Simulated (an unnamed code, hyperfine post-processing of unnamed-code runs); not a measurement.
# Fermi-contact shifts in Na3CrF6, part 2 of 2

Aim: the shifts that the unpaired electrons of Cr give to the NMR lines of 23Na and 19F in Na3CrF6 at 330 K.

DFT, PBEsol+U, plane-wave PAW, default files, collinear spin, scalar-relativistic.

So far. Step 2 (All moments parallel): Spin density in the bc plane at fractional x = 0.237, with atoms of Na and F within 0.2 Å of it.

**3. Spin flips**

Above the ordering point the moments are not free: their couplings set the Weiss constant, which scales every shift. Reversing one ion measures these couplings, and shows at once how much of each shift that ion sends.

Contents of input.yaml:

```yaml
crystal:
  lattice:
    - [5.4913, 0.0, 0.0]
    - [0.0, 5.7021, 0.0]
    - [-5.43791875, 0.0, 7.9124515212]
  atoms:
    - { symbol: Cr, position: [0.0, 0.5, 0.5], spin: -2.4 }
    - { symbol: Cr, position: [0.0, 0.0, 0.0], spin: 2.4 }
    - { symbol: Na, position: [0.5, 0.5, 0.0] }
    - { symbol: Na, position: [0.5, 0.0, 0.5] }
    - { symbol: Na, position: [0.2708532981, 0.4428124052, 0.2550799997] }
    - { symbol: Na, position: [0.7291467019, 0.9428124052, 0.2449200003] }
    - { symbol: Na, position: [0.7291467019, 0.5571875948, 0.7449200003] }
    - { symbol: Na, position: [0.2708532981, 0.0571875948, 0.7550799997] }
    - { symbol: F, position: [0.6619975891, 0.6769649103, 0.4479429731] }
    - { symbol: F, position: [0.3380024109, 0.1769649103, 0.0520570269] }
    - { symbol: F, position: [0.3380024109, 0.3230350897, 0.5520570269] }
    - { symbol: F, position: [0.6619975891, 0.8230350897, 0.9479429731] }
    - { symbol: F, position: [0.2374570646, 0.7794826969, 0.570514209] }
    - { symbol: F, position: [0.7625429354, 0.2794826969, 0.929485791] }
    - { symbol: F, position: [0.7625429354, 0.2205173031, 0.429485791] }
    - { symbol: F, position: [0.2374570646, 0.7205173031, 0.070514209] }
    - { symbol: F, position: [0.8895096279, 0.5554125399, 0.2737482176] }
    - { symbol: F, position: [0.1104903721, 0.0554125399, 0.2262517824] }
    - { symbol: F, position: [0.1104903721, 0.4445874601, 0.7262517824] }
    - { symbol: F, position: [0.8895096279, 0.9445874601, 0.7737482176] }
magnetization:
  spin_polarized: true
kpoints:
  mp_grid: { grid: [5, 4, 3] }
scf:
  lower_state_search: "off"
  occupations: { method: fermi_dirac, width: 0.02 }
hamiltonian:
  xc: pbesol
  hubbard: [{ species: Cr, l: d, u_eff: 3.7 }]
output:
  efg:
    contact_densities: true
    quadrupole_moments_barn: { Cr: -0.15, Na: 0.104 }
  forces: false
```

The run is started by

```sh
$ dft run input.yaml --threads 4 --pin off --max-ram 16384MiB --backend cpu --events-out ev --progress --plain --runs-dir out
```

The log of the run:

```text
[a pick of lines, long numbers rounded; other set-up, energy and force rows are left out]
[...]
atom   1  Cr V_zz =    -0.365698   η = 0.4536   by run symmetry: allowed   C_q = +1.3264 MHz
[...]
atom   2  Cr V_zz =    -0.365697   η = 0.4536   by run symmetry: allowed   C_q = +1.3264 MHz
[...]
atom   3  Na V_zz =    -0.413031   η = 0.3933   by run symmetry: allowed   C_q = -1.0387 MHz
[...]
atom   4  Na V_zz =    -0.413031   η = 0.3933   by run symmetry: allowed   C_q = -1.0387 MHz
[...]
atom   5  Na V_zz =    -0.656828   η = 0.5087   by run symmetry: allowed   C_q = -1.6517 MHz
[...]
atom   6  Na V_zz =    -0.656828   η = 0.5087   by run symmetry: allowed   C_q = -1.6517 MHz
[...]
atom   7  Na V_zz =    -0.656828   η = 0.5087   by run symmetry: allowed   C_q = -1.6517 MHz
[...]
atom   8  Na V_zz =    -0.656828   η = 0.5087   by run symmetry: allowed   C_q = -1.6517 MHz
[...]
atom   9  F  V_zz =    +7.871750   η = 0.0625   by run symmetry: allowed
[...]
atom  10  F  V_zz =    +7.871749   η = 0.0625   by run symmetry: allowed
[...]
atom  11  F  V_zz =    +7.871750   η = 0.0625   by run symmetry: allowed
[...]
atom  12  F  V_zz =    +7.871749   η = 0.0625   by run symmetry: allowed
[...]
atom  13  F  V_zz =    +8.185244   η = 0.0866   by run symmetry: allowed
[...]
atom  14  F  V_zz =    +8.185244   η = 0.0866   by run symmetry: allowed
[...]
atom  15  F  V_zz =    +8.185244   η = 0.0866   by run symmetry: allowed
[...]
atom  16  F  V_zz =    +8.185244   η = 0.0866   by run symmetry: allowed
[...]
atom  17  F  V_zz =    +7.948450   η = 0.1593   by run symmetry: allowed
[...]
atom  18  F  V_zz =    +7.948450   η = 0.1593   by run symmetry: allowed
[...]
atom  19  F  V_zz =    +7.948450   η = 0.1593   by run symmetry: allowed
[...]
atom  20  F  V_zz =    +7.948450   η = 0.1593   by run symmetry: allowed
[...]
Occupation matrices written to <dir>
```

It took 32 s on 4 threads of Arm Neoverse V2, shared host; peak memory 1.8 GiB.

The parallel state has -25176.6967 eV at zero smearing. Each flip reverses one ion with all its periodic images. It gives an energy and, by half the change of the contact field, the share of that set of ions in each shift at 330 K (ppm; atoms of one site can get unlike shares):

```csv
atom reversed,energy (eV),change (meV),Na(1),Na(2),F(1),F(2),F(3)
Cr1,-25176.6964,0.3,-34 / 46,155 / 376,-1100 / 39,-1120 / 82,-1120 / 70
```

In mean-field theory Θ = ΔE (S + 1) / (6 S k_B): Θ = 1 K. Couplings between an ion and its own images are missing, and in this cell images lie no farther than 1.2 times the shortest distance between magnetic ions, so couplings that may matter are lost and this Θ is not relied on. Θ = 0 is used for the shifts.

**4. Cost against result**

Spin transfer to the ligands hangs on how far the functional delocalises the open shell, so other levels show how much the fields depend on it.

Contact fields (T) with all moments parallel; times on 4 threads of Arm Neoverse V2, shared host. Each level takes the cutoff that its files ask for.

```csv
level,moment (μB),time,Na(1),Na(2),F(1),F(2),F(3)
PBEsol +U Cr 3.7 eV,6.00,26 s,0.00347,0.157,-0.313,-0.307,-0.310
PBEsol,6.00,23 s,0.0731,0.190,-0.102,-0.0861,-0.102
r2SCAN +U Cr 2 eV,6.00,70 s,0.0305,0.120,0.211,0.206,0.190
```

**5. Shifts at temperature**

The shift is δ = B · g μB (S + 1) / (3 k_B (T − Θ)) with g = 2; at 330 K and Θ = 0 K one tesla gives 3392 ppm. The anisotropy is a sum over point dipoles on the Cr ions, scaled alike; on atoms bound to Cr, spin in their own p shell adds an anisotropy that this leaves out.

```csv
site,nucleus,δ_iso (ppm),reduced anisotropy (ppm),asymmetry
Na(1),23Na,12,-24,0.87
Na(2),23Na,531,-254,0.85
F(1),19F,-1060,2620,0.04
F(2),19F,-1040,2600,0.03
F(3),19F,-1050,2620,0.03
```

The reduced anisotropy is δ_zz − δ_iso, with zz the principal value farthest from δ_iso. The Weiss constant adds its own doubt: exchange couplings from semilocal functionals with a U can miss even their sign, and a Θ lower by 100 K would lower every shift by 23 %.

23Na MAS at 11.7 T (131.8 MHz), 60 kHz, 330 K; contact and dipolar shift alone, no orbital or quadrupolar part; lines under 1.5 % of the strongest are left out. NMR lines, with heights relative to the strongest:

```csv
position (ppm),label,intensity
11.8,Na(1) centre,53
75.9,Na(2) -1,2.6
531.0,Na(2) centre,100
986.1,Na(2) +1,2.7
```

19F MAS at 11.7 T (468.9 MHz), 60 kHz, 330 K; contact and dipolar shift alone, no orbital or quadrupolar part; the isotropic lines and the strongest sidebands, 30 of 108 lines. NMR lines, with heights relative to the strongest:

```csv
position (ppm),label,intensity
-2342.4,F(1) -10,63
-2332.7,F(3) -10,63
-2321.6,F(2) -10,60
-2214.4,F(1) -9,99
-2204.7,F(3) -9,100
-2193.7,F(2) -9,99
-2086.5,F(1) -8,86
-2076.8,F(3) -8,87
-2065.7,F(2) -8,89
-1958.5,F(1) -7,68
-1948.8,F(3) -7,68
-1937.7,F(2) -7,69
-1830.5,F(1) -6,42
-1820.8,F(3) -6,42
-1809.8,F(2) -6,45
-1446.7,F(1) -3,37
-1437.0,F(3) -3,36
-1425.9,F(2) -3,35
-1318.7,F(1) -2,38
-1309.0,F(3) -2,39
-1298.0,F(2) -2,40
-1190.8,F(1) -1,31
-1181.1,F(3) -1,31
-1170.0,F(2) -1,32
-1062.8,F(1) centre,17
-1053.1,F(3) centre,16
-1042.0,F(2) centre,17
-806.9,F(1) +2,31
-797.2,F(3) +2,31
-786.1,F(2) +2,31
```

**6. Outcome**

| Item | Value |
| --- | --- |
| spin of Cr | 1.50 |
| Weiss constant, mean field (rough, not used) | 1 K |
| 23Na contact shift at 330 K, Θ = 0 K | 12, 531 ppm |
| 19F contact shift at 330 K, Θ = 0 K | -1060, -1040, -1050 ppm |

What this shows: At 330 K the Cr moments shift 23Na on Na(1) by 12 ppm, 23Na on Na(2) by 531 ppm, 19F on F(1) by -1060 ppm, 19F on F(2) by -1040 ppm and 19F on F(3) by -1050 ppm, scaled with a pure Curie law. No measured Weiss constant is at hand, and the one from single flips is too rough to scale with, so the shifts are given for a pure Curie law; each 30 K of Θ would move them by about 9 %. Over the levels shown that keep the moment, the field at Na(1) runs from 0.00347 T (PBEsol +U Cr 3.7 eV) to 0.0731 T (PBEsol); among the sites in the table it changes sign at F(1), F(2) and F(3). On F(1), F(2) and F(3) the levels differ even in sign, so neither size nor sign of that shift is settled. 1 further run of this session (trial settings, or flips that did not finish) is not shown. All this holds only well above the ordering temperature and the strongest exchange, neither of which is computed. The orbital (chemical) shift and the pseudocontact shift from g anisotropy are not included. For anions bound to the magnetic ion the point-dipole anisotropy lacks the spin in their own p orbitals, and their lines are broad and relax fast. The dipole sum is for a spherical crystallite; bulk susceptibility, which broadens real lines, and quadrupolar couplings are left out.

[Logs are printed without paths, hosts, clocks, repeated set-up lines and the standing remarks that a program may print on its own settings, such as how far it seeks lower states.]

[Hosts, paths, dates, database ids (printed as entryN), source tags and the programs' standing remarks are cut or masked in the printed files.]
